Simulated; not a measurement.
# Bands by layer and vacuum level of the (100) face of CsCl-type AlCo (8-atom slab), part 2 of 4

Wanted: the bands by layer, the work function or ionisation potential, and valence spectra of the (100) face of CsCl-type AlCo (8-atom slab).

DFT, PBE, plane-wave PAW, default files, scalar-relativistic.

So far. Step 2 (The crystal that the slab is cut from): At this lattice the functional leaves a pressure of 6.7 GPa, which widens the bands against the functional's own equilibrium. The starting moments died away, so the state found is non-magnetic. At the Fermi level the DOS is 0.61 states/eV a cell, and on the broadened curves Co 3d holds 78 % of the total there.

### Step 3. Relaxation

System of this step: AlCo. The cell holds 8 atoms: 4 Al and 4 Co. Cell: a = 2.819 Å, b = 2.819 Å, c = 25.868 Å, α = 90.0°, β = 90.0°, γ = 90.0°. It derives from AlCo. How the cell was made: stoichiometric; faces unlike. Regions: L1, 1 atom (1 Al); L2, 1 atom (1 Co); L3, 1 atom (1 Al); mid, 2 atoms (1 Co and 1 Al); rest, 3 atoms (2 Co and 1 Al). Vacuum lies along c.

Levels and vacuum steps follow bond lengths, so the atoms are relaxed first. 3 atoms are held to stand for the bulk. A dipole correction cancels the field between unlike faces.

The input, input.yaml:

```yaml
crystal:
  lattice:
    - [2.81940321, 0.0, 0.0]
    - [0.0, 2.81940321, 0.0]
    - [0.0, 0.0, 25.867911235]
  atoms:
    - { symbol: Al, position: [1.0, 1.0, 0.69073653] }
    - { symbol: Co, position: [0.5, 0.5, 0.636240378], spin: 2.0 }
    - { symbol: Al, position: [1.0, 1.0, 0.581744227] }
    - { symbol: Co, position: [0.5, 0.5, 0.527248076], spin: 2.0 }
    - { symbol: Al, position: [1.0, 1.0, 0.472751924] }
    - { symbol: Co, position: [0.5, 0.5, 0.418255773], spin: 2.0 }
    - { symbol: Al, position: [1.0, 1.0, 0.363759622] }
    - { symbol: Co, position: [0.5, 0.5, 0.30926347], spin: 2.0 }
magnetization:
  spin_polarized: true
kpoints:
  mp_grid: { grid: [10, 10, 1] }
scf:
  occupations: { method: fermi_dirac, width: 0.05 }
  n_extra_bands: 8
hamiltonian:
  xc: pbe
  pseudopotentials: { kind: paw }
output:
  forces: true
  write_potential: true
  volumetric_format: []
efield:
  axis: 3
  dipole_correction: true
relax:
  f_tol: 0.03
  max_steps: 45
  constraints: [{ sites: [5, 6, 7] }]
```

Started as:

```
$ dft run input.yaml --threads 4 --pin off --max-ram 12288MiB --backend cpu --events-out ev --progress --plain --runs-dir out
```

Numbers of over 12 decimals in the logs are rounded to 6 here.

The log of the run:

```text
Warning: the band count 48 (scf.n_extra_bands) hosts the net moment |M| = 8.0000 μB (N_el = 80) but caps the reachable moment at 2·n_bands − N_el = 16.0000 μB, below the 53 bands that the automatic rule leaves for it — a moment growing past the seed, or the majority channel's smearing tail, pins there with fewer empty majority states than that count leaves; raise or omit scf.n_extra_bands unless the cap is intended
[...]
Crystal: 8 atoms, lattice volume = 205.625 Å³
Basis set: ecut = 420 eV, 4067 PW (Γ), exchange–correlation on 40×40×360 points (8 copies of the dense FFT grid, shifted against one another)
Bands: 48, of which v1, the nominal top of the filled ones, is band 40 counted from 1 (39 counted from 0)
Symmetry: 8 space group operations
k-points: 21 of 100
[...]
Starting moments: Σ|m| = 8 μB on 4 of 8 sites
[...]
SCF iter   1: F=—  HF=-22650.900701 eV  |F-HF|=—  |Δ(HF+E_count)|=         —  Δρ=3.16e-2 (↑3.16e-2 ↓2.75e-2)  dr2=2.48e1  dr2_m=9.43e-1  M=5.769 μB ∫|m|=6.768 μB  β_m=1.00  ethr=3.10e-3  p=-0.000 e·Å  D=-2.04e-6 V/Å  ΔV_dip=0.00 eV  dr2_dipole=4.17e-1  V_vac-E_F(+/−)=7.71/7.71 eV  ⟨swp⟩=11.0  Hψ=11478  notcnv=0
[...]
efield: sawtooth ramp at fractional position 0.9500 (placed from the atoms, in the widest stretch of the axis that holds none; the zero of the levels goes with the place), width 0.1000; the density the first Hamiltonian is built on has a dipole p = -0.000 e·Å; the dipole correction subtracts the counter field D = -2.04e-6 V/Å, which shifts the + side's vacuum level by +0.00 eV against the − side's; the planar-averaged density in the ramp window peaks in size at 4.8e-6 e/Å³
[...]
spin=Collinear: LDOS preconditioning applied to the charge; magnetization (m = ρ↑ − ρ↓) channel mixes plain (no charge-response kernel on spin).
SCF iter   2: F=—  HF=-22651.054250 eV  |F-HF|=—  |Δ(HF+E_count)|=   1.54e-1  Δρ=1.45e-2 (↑1.45e-2 ↓1.17e-2)  dr2=3.72e0  dr2_m=9.91e-2  M=5.220 μB ∫|m|=6.484 μB  β_m=0.38  ethr=3.10e-3  p=0.078 e·Å  D=6.87e-2 V/Å  ΔV_dip=-1.78 eV  dr2_dipole=2.55e-1  V_vac-E_F(+/−)=4.43/6.21 eV  ⟨swp⟩=3.6  Hψ=3474  notcnv=1  defer=43
density mixer auto → msr1: a metal under ldos (density of states about μ 2.32 of a free-electron gas's, 38 screened modes)
SCF iter   3: F=—  HF=-22654.038974 eV  |F-HF|=—  |Δ(HF+E_count)|=    2.98e0  Δρ=1.63e-2 (↑1.63e-2 ↓5.44e-3)  dr2=2.97e0  dr2_m=1.52e-1  M=4.709 μB ∫|m|=6.062 μB  β_m=0.63  ethr=3.10e-3  p=0.087 e·Å  D=7.67e-2 V/Å  ΔV_dip=-1.98 eV  dr2_dipole=2.39e0  V_vac-E_F(+/−)=3.12/5.11 eV  ⟨swp⟩=4.1  Hψ=3516  notcnv=0  defer=44
[...]
SCF iter  24: F=-22656.418310 eV  HF=-22656.418316 eV  |F-HF|=6.44e-6  |Δ(HF+E_count)|=   7.63e-7  Δρ=3.90e-5 (↑3.90e-5 ↓2.73e-5)  dr2=7.56e-6  dr2_m=4.04e-7  M=2.010 μB ∫|m|=2.394 μB  ethr=1.40e-8  p=0.024 e·Å  D=2.14e-2 V/Å  ΔV_dip=-0.55 eV  dr2_dipole=1.18e-6  V_vac-E_F(+/−)=3.94/4.49 eV  ⟨swp⟩=10.8  Hψ=18075  notcnv=0
at 3 of the mixer's solves, the last at iteration 15, it left a direction of its history that read negative out of its fit and stepped the other way along it
SCF 1 converged in 24 iterations: F = -22656.418310 eV  dr2 = 7.56e-6
[...]
relax step   1: F+E_penalty+E_count = -22656.41830969 eV  Δ(F+E_penalty+E_count) = +0.000e0 eV  max|allowed force component| = 6.808e-1 eV/Å  Δτ_max = 0.0000 Å  (24 SCF iters, dr2 threshold 2.25e-5 eV, accepted)
[...]
Starting moments: Σ|m| = 8 μB on 4 of 8 sites; this step starts from the density that it was given
[...]
iter 1 solved again at ethr=5.92e-4 eV; its pass at ethr=3.10e-3 eV (dr2=4.74e-1 eV) is discarded
SCF iter   1: F=—  HF=-22656.316831 eV  |F-HF|=—  |Δ(HF+E_count)|=         —  Δρ=1.85e-2 (↑1.85e-2 ↓1.70e-2)  dr2=4.82e-1  dr2_m=5.67e-1  M=1.976 μB ∫|m|=2.373 μB  β_m=1.00  ethr=5.92e-4  p=0.024 e·Å  D=2.14e-2 V/Å  ΔV_dip=-0.55 eV  dr2_dipole=1.79e-1  V_vac-E_F(+/−)=3.98/4.53 eV  ⟨swp⟩=1.3  Hψ=9594  notcnv=0  defer=22
efield: sawtooth ramp at fractional position 0.9500 (handed on by an earlier solve), width 0.1000; the density the first Hamiltonian is built on has a dipole p = 0.024 e·Å; the dipole correction subtracts the counter field D = 2.14e-2 V/Å, which shifts the + side's vacuum level by -0.55 eV against the − side's; the planar-averaged density in the ramp window peaks in size at 7.2e-6 e/Å³
[...]
SCF iter   2: F=—  HF=-22656.462121 eV  |F-HF|=—  |Δ(HF+E_count)|=   1.45e-1  Δρ=2.48e-3 (↑2.35e-3 ↓2.48e-3)  dr2=9.16e-2  dr2_m=6.27e-4  M=1.987 μB ∫|m|=2.372 μB  β_m=0.30  ethr=5.92e-4  p=0.023 e·Å  D=2.04e-2 V/Å  ΔV_dip=-0.53 eV  dr2_dipole=4.24e-2  V_vac-E_F(+/−)=3.99/4.52 eV  ⟨swp⟩=2.0  Hψ=2969  notcnv=0  defer=34
[...]
SCF iter   9: F=-22656.462908 eV  HF=-22656.462941 eV  |F-HF|=3.30e-5  |Δ(HF+E_count)|=   5.14e-6  Δρ=6.93e-5 (↑5.88e-5 ↓6.93e-5)  dr2=2.83e-5  dr2_m=1.02e-6  M=1.974 μB ∫|m|=2.367 μB  ethr=1.59e-8  p=0.025 e·Å  D=2.18e-2 V/Å  ΔV_dip=-0.56 eV  dr2_dipole=6.66e-6  V_vac-E_F(+/−)=3.91/4.48 eV  ⟨swp⟩=10.5  Hψ=17984  notcnv=0
SCF 2 converged in 9 iterations: F = -22656.462908 eV  dr2 = 2.83e-5
relax step   2: F+E_penalty+E_count = -22656.46290805 eV  Δ(F+E_penalty+E_count) = -4.460e-2 eV  max|allowed force component| = 4.162e-1 eV/Å  Δτ_max = 0.1182 Å  (9 SCF iters, dr2 threshold 2.90e-5 eV, accepted)
[...]
SCF iter  12: F=-22656.479185 eV  HF=-22656.479194 eV  |F-HF|=8.62e-6  |Δ(HF+E_count)|=   4.08e-7  Δρ=2.25e-5 (↑1.38e-5 ↓2.25e-5)  dr2=7.13e-6  dr2_m=1.34e-7  M=1.937 μB ∫|m|=2.337 μB  ethr=5.75e-9  p=0.028 e·Å  D=2.42e-2 V/Å  ΔV_dip=-0.63 eV  dr2_dipole=2.03e-6  V_vac-E_F(+/−)=3.84/4.47 eV  ⟨swp⟩=9.9  Hψ=16927  notcnv=0
SCF 3 converged in 12 iterations: F = -22656.479185 eV  dr2 = 7.13e-6
relax step   3: F+E_penalty+E_count = -22656.47918546 eV  Δ(F+E_penalty+E_count) = -1.628e-2 eV  max|allowed force component| = 9.377e-2 eV/Å  Δτ_max = 0.1076 Å  (12 SCF iters, dr2 threshold 1.08e-5 eV, accepted)
SCF iter   1: F=—  HF=-22656.479085 eV  |F-HF|=—  |Δ(HF+E_count)|=         —  Δρ=1.74e-3 (↑1.74e-3 ↓1.62e-3)  dr2=2.39e-3  dr2_m=5.04e-3  M=1.948 μB ∫|m|=2.346 μB  β_m=1.00  ethr=3.20e-5  p=0.028 e·Å  D=2.42e-2 V/Å  ΔV_dip=-0.63 eV  dr2_dipole=2.57e-4  V_vac-E_F(+/−)=3.84/4.46 eV  ⟨swp⟩=2.9  Hψ=4189  notcnv=0  defer=33
[...]
SCF iter  11: F=-22656.479898 eV  HF=-22656.479898 eV  |F-HF|=6.84e-9  |Δ(HF+E_count)|=   1.87e-8  Δρ=9.44e-7 (↑9.44e-7 ↓8.92e-7)  dr2=1.09e-8  dr2_m=5.30e-10  M=1.949 μB ∫|m|=2.351 μB  ethr=5.40e-11  p=0.030 e·Å  D=2.60e-2 V/Å  ΔV_dip=-0.67 eV  dr2_dipole=7.84e-10  V_vac-E_F(+/−)=3.80/4.47 eV  ⟨swp⟩=7.6  Hψ=13717  notcnv=0
SCF 4 converged in 11 iterations: F = -22656.479898 eV  dr2 = 1.09e-8
relax step   4: F+E_penalty+E_count = -22656.47989761 eV  Δ(F+E_penalty+E_count) = -7.121e-4 eV  max|allowed force component| = 6.766e-3 eV/Å  Δτ_max = 0.0118 Å  (11 SCF iters, accepted)
NSCF: frozen V_eff on 21 k-points
the band table was solved once a step of the walk had ended and its energy, with any forces and stress, was formed, with the checks that follow a solve (10111 applications of the Hamiltonian). They found nothing against the state; the energy, forces and stress were not computed again (output.eigenvalues in the input reference)
WARN: The output density's exchange-correlation potential varies sharply where the density is thin. Do not read a vacuum level from v_tot or v_xc, or from such a field of the output density. On a cell that repeats whose density bears no net charge and no dipole along the vacuum's axis use v_es (v_loc + v_h of the components); under efield.dipole_correction with no amplitude use v_es + v_field, which holds any externa [...]
an SCF from ferrimagnetic starting moments (0.00, -2.00, 0.00, 2.00, 0.00, 2.00, 0.00, 2.00 Bohr magnetons, atom by atom) was not made, so that it is not known whether that order lies lower: the deck asks for what bars it, or types moments that do (magnetization.spin_polarized, in the input reference, names some of the keys), or the run goes by scf.lower_state_search: light, the default, which as a rule tries one only behind a close that has lost an order of both signs, or on which an open d or half-filled 4f shell of a PAW file has lost a moment that was set nearer to Hund's than to what is left; [rest of the remark cut]
SCF converged after 11 iterations
Magnetization: 1.9488 μB (40.9744 up, 39.0256 down)
Absolute magnetization: 2.3594 μB (∫|ρ↑−ρ↓|, with the PAW one-centre terms)
[...]
Per-site moments (μB) at R_I (Å): [(0.00921992, 0.993747), (0.424564, 0.993747), (-0.011095, 1.018028), (0.130926, 1.018028), (-0.00767441, 1.017608), (0.109394, 1.007191), (-0.032291, 1.007191), (1.297234, 1.007191)]
Free energy (F): -22656.479898 eV
[...]
Internal energy: -22656.438315 eV  (E = F + TS)
E sigma→0 (E₀):  -22656.459106 eV
Entropy (-TS):   -0.041583 eV (-5.198 meV/atom)
Fermi energy:    4.332945 eV
Dipole field:    D = 0.025949 V/Å  (p = 0.029487 e·Å, saw-weighted, corrected)
Work function:   Φ+ = 3.7954 eV   Φ− = 4.4667 eV
Levels:          The Fermi level and band energies are counted from a zero that moves with the ramp; work functions are not
[...]
--- Forces (eV/Å), atoms counted from 1 ---
  atom   1  Al     0.00000000     0.00000000     0.00377654
  atom   2  Co     0.00000000     0.00000000    -0.00600313
  atom   3  Al    -0.00000000     0.00000000     0.00606367
  atom   4  Co    -0.00000000     0.00000000    -0.00676645
  atom   5  Al     0.00000000     0.00000000     0.00648989
  atom   6  Co    -0.00000000     0.00000000     0.61520680
  atom   7  Al    -0.00000000     0.00000000    -0.30075999
  atom   8  Co    -0.00000000     0.00000000    -0.31797358
  max |Σ_I F_I| component: 3.37e-5 eV/Å
--- Band table (eV; the first three rows and the last of 42) ---
  k-point 0 ↑: bands = [... 36 lower, 3.3714, 3.4846, 3.4846, 3.6085, 3.6554, 3.6599, 4.7650, 6.1419, ... 4 higher]
  k-point 1 ↑: bands = [... 36 lower, 3.3490, 3.4597, 3.4925, 3.5187, 3.5676, 3.7475, 4.9002, 6.3305, ... 4 higher]
  k-point 2 ↑: bands = [... 36 lower, 3.2339, 3.2976, 3.3514, 3.5268, 3.6834, 3.9570, 5.2325, 6.6411, ... 4 higher]
  k-point 20 ↓: bands = [... 36 lower, 4.3145, 4.4617, 4.6752, 5.1338, 5.4493, 5.4493, 6.8634, 7.0493, ... 4 higher]
--- Relaxed structure (4 steps of the walk, 4 accepted, 0 SCFs on fresh bases) ---
  F+E_penalty+E_count = -22656.47989761 eV   max|allowed force component| = 6.766e-3 eV/Å
  atoms:
    - { symbol: Al, position: [1.0, 1.0, 0.697709] }
    - { symbol: Co, position: [0.5, 0.5, 0.645425] }
    - { symbol: Al, position: [1.0, 1.0, 0.586986] }
    - { symbol: Co, position: [0.5, 0.5, 0.530749] }
    - { symbol: Al, position: [1.0, 1.0, 0.474426] }
    - { symbol: Co, position: [0.5, 0.5, 0.418256] }
    - { symbol: Al, position: [1.0, 1.0, 0.363759622] }
    - { symbol: Co, position: [0.5, 0.5, 0.30926347] }
```

The job ended after 60 s (4 threads of Intel Xeon Platinum 8259CL at 2.50GHz (Skylake/Cascade Lake), shared host; peak memory 0.81 GiB; 3.8 min of CPU time).

The steps of the relaxation:

```csv
step,energy less that of the first step (eV),largest force component (eV/Å)
1,0.0000,0.6808
2,-0.0446,0.4162
3,-0.0609,0.0938
4,-0.0616,0.0068
```

The run keeps the 8 symmetry operations that it works with, so distortions that break them were not tested.

The atoms that moved most (Å):

```csv
atom,dx,dy,dz,length
Co2,0.000,0.000,0.238,0.238
Al1,0.000,0.000,0.180,0.180
Al3,0.000,0.000,0.136,0.136
Co4,0.000,0.000,0.091,0.091
Al5,0.000,0.000,0.043,0.043
```

Final coordinates:

```cif
data_structure
_symmetry_space_group_name_H-M 'P 1'
_symmetry_Int_Tables_number 1
_cell_length_a 2.8194
_cell_length_b 2.8194
_cell_length_c 25.8679
_cell_angle_alpha 90.000
_cell_angle_beta 90.000
_cell_angle_gamma 90.000
_cell_volume 205.62
loop_
_atom_site_label
_atom_site_type_symbol
_atom_site_fract_x
_atom_site_fract_y
_atom_site_fract_z
_atom_site_occupancy
Al1 Al 0.00000 0.00000 0.69771 1
Co2 Co 0.50000 0.50000 0.64543 1
Al3 Al 0.00000 0.00000 0.58699 1
Co4 Co 0.50000 0.50000 0.53075 1
Al5 Al 0.00000 0.00000 0.47443 1
Co6 Co 0.50000 0.50000 0.41826 1
Al7 Al 0.00000 0.00000 0.36376 1
Co8 Co 0.50000 0.50000 0.30926 1
```

This step gave:

* free energy: -22656.4799 eV
* energy at zero smearing: -22656.4591 eV
* smearing term TS: 0.04158 eV
* Fermi energy: 4.333 eV
* magnetization: 1.949 μB
* absolute magnetization: 2.359 μB
* site moments: 0.009220, 0.4246, -0.01110, 0.1309, -0.007674, 0.1094, -0.03229, 1.297 μB
* symmetry operations: 8
* work function, upper face: 3.795 eV
* work function, lower face: 4.467 eV

The relaxation ends 7.7 meV an atom lower, with a largest force component of 0.0068 eV/Å on the free atoms.

### Step 4. Layer-resolved bands, DOS and potential

This is the main run. States are solved along the surface zone's path and weighed by where they lie along the normal, since photoemission sees the top layers.

The input, input.yaml:

```yaml
crystal:
  lattice:
    - [2.81940321, 0.0, 0.0]
    - [0.0, 2.81940321, 0.0]
    - [0.0, 0.0, 25.867911235]
  atoms:
    - { symbol: Al, position: [1.0, 1.0, 0.6977086677] }
    - { symbol: Co, position: [0.5, 0.5, 0.6454250234], spin: 2.0 }
    - { symbol: Al, position: [1.0, 1.0, 0.5869857904] }
    - { symbol: Co, position: [0.5, 0.5, 0.5307489565], spin: 2.0 }
    - { symbol: Al, position: [1.0, 1.0, 0.4744258513] }
    - { symbol: Co, position: [0.5, 0.5, 0.418255773], spin: 2.0 }
    - { symbol: Al, position: [1.0, 1.0, 0.363759622] }
    - { symbol: Co, position: [0.5, 0.5, 0.30926347], spin: 2.0 }
magnetization:
  spin_polarized: true
kpoints:
  mp_grid: { grid: [14, 14, 1] }
scf:
  occupations: { method: fermi_dirac, width: 0.05 }
  n_extra_bands: 8
hamiltonian:
  xc: pbe
  pseudopotentials: { kind: paw }
output:
  forces: true
  write_potential: true
  volumetric_format: []
  efg: { contact_densities: true }
  dos:
    projected: true
    de: 0.05
    e_range: [-30, 12]
    method: { smearing: { sigma: 0.15, scheme: gaussian } }
  eigenstates:
    kpoints:
      - [0.5, 0.5, 0.0]
      - [0.475, 0.475, 0.0]
      - [0.45, 0.45, 0.0]
      - [0.425, 0.425, 0.0]
      - [0.4, 0.4, 0.0]
      - [0.375, 0.375, 0.0]
      # [... 40 more points ...]
      - [0.5, 0.42857143, 0.0]
      - [0.5, 0.46428571, 0.0]
    e_range: [-8.0, 4.0]
    unfold:
      supercell_matrix: [[1, 0, 0], [0, 1, 0], [0, 0, 1]]
      layers:
        axis: 3
        edges: [0.154632, 0.391008, 0.421982, 0.58499, 0.616204, 0.85234]
efield:
  axis: 3
  dipole_correction: true
```

The log of the run:

```text
[...]
Crystal: 8 atoms, lattice volume = 205.625 Å³
Basis set: ecut = 420 eV, 4067 PW (Γ), exchange–correlation on 40×40×360 points (8 copies of the dense FFT grid, shifted against one another)
Bands: 48, of which v1, the nominal top of the filled ones, is band 40 counted from 1 (39 counted from 0)
Symmetry: 8 space group operations
k-points: 36 of 196
[...]
Starting moments: Σ|m| = 8 μB on 4 of 8 sites
[...]
SCF iter   1: F=—  HF=-22652.429642 eV  |F-HF|=—  |Δ(HF+E_count)|=         —  Δρ=7.66e-2 (↑7.66e-2 ↓6.85e-2)  dr2=2.31e1  dr2_m=9.19e0  M=3.445 μB ∫|m|=4.357 μB  β_m=0.53  ethr=3.10e-3  p=0.000 e·Å  D=2.02e-6 V/Å  ΔV_dip=-0.00 eV  dr2_dipole=3.81e-1  V_vac-E_F(+/−)=7.73/7.73 eV  ⟨swp⟩=10.7  Hψ=19241  notcnv=0
[...]
SCF iter  20: F=-22656.472299 eV  HF=-22656.472299 eV  |F-HF|=6.29e-9  |Δ(HF+E_count)|=   3.56e-9  Δρ=1.44e-6 (↑9.98e-7 ↓1.44e-6)  dr2=7.36e-9  dr2_m=6.27e-10  M=2.060 μB ∫|m|=2.451 μB  ethr=4.17e-11  p=0.031 e·Å  D=2.73e-2 V/Å  ΔV_dip=-0.71 eV  dr2_dipole=5.36e-10  V_vac-E_F(+/−)=3.78/4.49 eV  ⟨swp⟩=16.7  Hψ=27364  notcnv=0
SCF 1 converged in 20 iterations: F = -22656.472299 eV  dr2 = 7.36e-9
[...]
SCF iter   1: F=—  HF=-22652.474065 eV  |F-HF|=—  |Δ(HF+E_count)|=         —  Δρ=7.37e-2 (↑7.37e-2 ↓7.34e-2)  dr2=2.32e1  dr2_m=9.43e0  M=2.672 μB ∫|m|=4.220 μB  β_m=0.90  ethr=3.10e-3  p=0.000 e·Å  D=2.02e-6 V/Å  ΔV_dip=-0.00 eV  dr2_dipole=5.81e-1  V_vac-E_F(+/−)=7.70/7.70 eV  ⟨swp⟩=12.2  Hψ=18228  notcnv=0  defer=2
[...]
efield: sawtooth ramp at fractional position 0.9535 (kept from the solve that this one continues, or follows in the run), width 0.1000; the density the first Hamiltonian is built on has a dipole p = 0.000 e·Å; the dipole correction subtracts the counter field D = 2.02e-6 V/Å, which shifts the + side's vacuum level by -0.00 eV against the − side's; the planar-averaged density in the ramp window peaks in size at 1.4e-5 e/Å³
[...]
SCF iter   2: F=—  HF=-22652.720589 eV  |F-HF|=—  |Δ(HF+E_count)|=   2.47e-1  Δρ=3.15e-2 (↑3.15e-2 ↓2.90e-2)  dr2=2.59e0  dr2_m=1.42e0  M=1.884 μB ∫|m|=3.237 μB  β_m=0.42  ethr=3.10e-3  p=0.101 e·Å  D=8.87e-2 V/Å  ΔV_dip=-2.29 eV  dr2_dipole=3.31e-1  V_vac-E_F(+/−)=4.03/6.32 eV  ⟨swp⟩=4.2  Hψ=7494  notcnv=0  defer=44
[...]
SCF iter   4: F=—  HF=-22656.114895 eV  |F-HF|=—  |Δ(HF+E_count)|=   6.11e-1  Δρ=1.47e-2 (↑1.13e-2 ↓1.47e-2)  dr2=7.57e-1  dr2_m=2.70e-1  M=1.537 μB ∫|m|=2.330 μB  β_m=0.82  ethr=3.10e-3  p=0.055 e·Å  D=4.80e-2 V/Å  ΔV_dip=-1.24 eV  dr2_dipole=1.06e-2  V_vac-E_F(+/−)=3.38/4.62 eV  ⟨swp⟩=3.6  Hψ=4657  notcnv=0  defer=51
[...]
SCF converged after 20 iterations
Magnetization: 2.0597 μB (41.0299 up, 38.9701 down)
Absolute magnetization: 2.4606 μB (∫|ρ↑−ρ↓|, with the PAW one-centre terms)
[...]
Per-site moments (μB) at R_I (Å): [(0.012696, 0.993747), (0.460826, 0.993747), (-0.011541, 1.018028), (0.138838, 1.018028), (-0.00729393, 1.017608), (0.108989, 1.007191), (-0.030936, 1.007191), (1.331225, 1.007191)]
Free energy (F): -22656.472299 eV
[...]
Internal energy: -22656.426708 eV  (E = F + TS)
E sigma→0 (E₀):  -22656.449504 eV
Entropy (-TS):   -0.045591 eV (-5.699 meV/atom)
Fermi energy:    4.324115 eV
Dipole field:    D = 0.027292 V/Å  (p = 0.031014 e·Å, saw-weighted, corrected)
Work function:   Φ+ = 3.7801 eV   Φ− = 4.4862 eV
[...]
--- Forces (eV/Å), atoms counted from 1 ---
  atom   1  Al    -0.00000000     0.00000000    -0.01854603
  atom   2  Co    -0.00000000     0.00000000     0.00064944
  atom   3  Al    -0.00000000     0.00000000     0.00469583
  atom   4  Co     0.00000000     0.00000000    -0.00075868
  atom   5  Al    -0.00000000     0.00000000     0.02257628
  atom   6  Co    -0.00000000     0.00000000     0.61373693
  atom   7  Al    -0.00000000     0.00000000    -0.26018651
  atom   8  Co     0.00000000     0.00000000    -0.36219992
  max |Σ_I F_I| component: 3.27e-5 eV/Å
[...]
atom   1  Al V_zz =    +3.172849   η = 0.0000   by run symmetry: allowed
[...]
atom   2  Co V_zz =    +0.481209   η = 0.0000   by run symmetry: allowed
[...]
atom   3  Al V_zz =    -0.042390   η = 0.0000   by run symmetry: allowed
[...]
atom   4  Co V_zz =    +0.555784   η = 0.0000   by run symmetry: allowed
[...]
atom   5  Al V_zz =    +0.012502   η = 0.0000   by run symmetry: allowed
[...]
atom   6  Co V_zz =    -0.457870   η = 0.0000   by run symmetry: allowed
[...]
atom   7  Al V_zz =    -0.796701   η = 0.0000   by run symmetry: allowed
[...]
atom   8  Co V_zz =    +1.250730   η = 0.0000   by run symmetry: allowed
[...]
--- Band table (eV; the first three rows and the last of 72) ---
  k-point 0 ↑: bands = [... 36 lower, 3.3844, 3.4802, 3.4802, 3.6249, 3.6416, 3.6710, 4.7687, 6.1419, ... 4 higher]
  k-point 1 ↑: bands = [... 36 lower, 3.3440, 3.4261, 3.4860, 3.5761, 3.6252, 3.6897, 4.8385, 6.2412, ... 4 higher]
  k-point 2 ↑: bands = [... 36 lower, 3.2509, 3.4424, 3.4955, 3.5099, 3.5395, 3.8094, 5.0310, 6.4966, ... 4 higher]
  k-point 35 ↓: bands = [... 36 lower, 4.3422, 4.5126, 4.6819, 5.1281, 5.4647, 5.4647, 6.8793, 7.0772, ... 4 higher]
```

Wall time 70 s (4 threads); peak memory 0.92 GiB.

This step gave:

```yaml
free_energy: -22656.4723 eV
energy_at_zero_smearing: -22656.4495 eV
smearing_term_ts: 0.04559 eV
fermi_energy: 4.324 eV
magnetization: 2.060 μB
absolute_magnetization: 2.461 μB
site_moments: 0.01270, 0.4608, -0.01154, 0.1388, -0.007294, 0.1090, -0.03094, 1.331 μB
share_of_occupied_states_in_no_projected_shell: 0.0155 of the occupied states in the window
dos_at_the_fermi_level: 5.463 states/eV/cell
work_function_upper_face: 3.780 eV
work_function_lower_face: 4.486 eV
```

(Part 2 of 4 ends here.)

[Logs are printed without paths, hosts, clocks, repeated set-up lines and the standing remarks that a program may print on its own settings, such as how far it seeks lower states.]

[Hosts, paths, dates, database ids (printed as entryN), source tags and the programs' standing remarks are cut or masked in the printed files.]

[Maps of the electrostatic potential energy from the program leave out the sawtooth potential of an applied field or a dipole correction, so their vacuum need not be flat; work functions include it.]
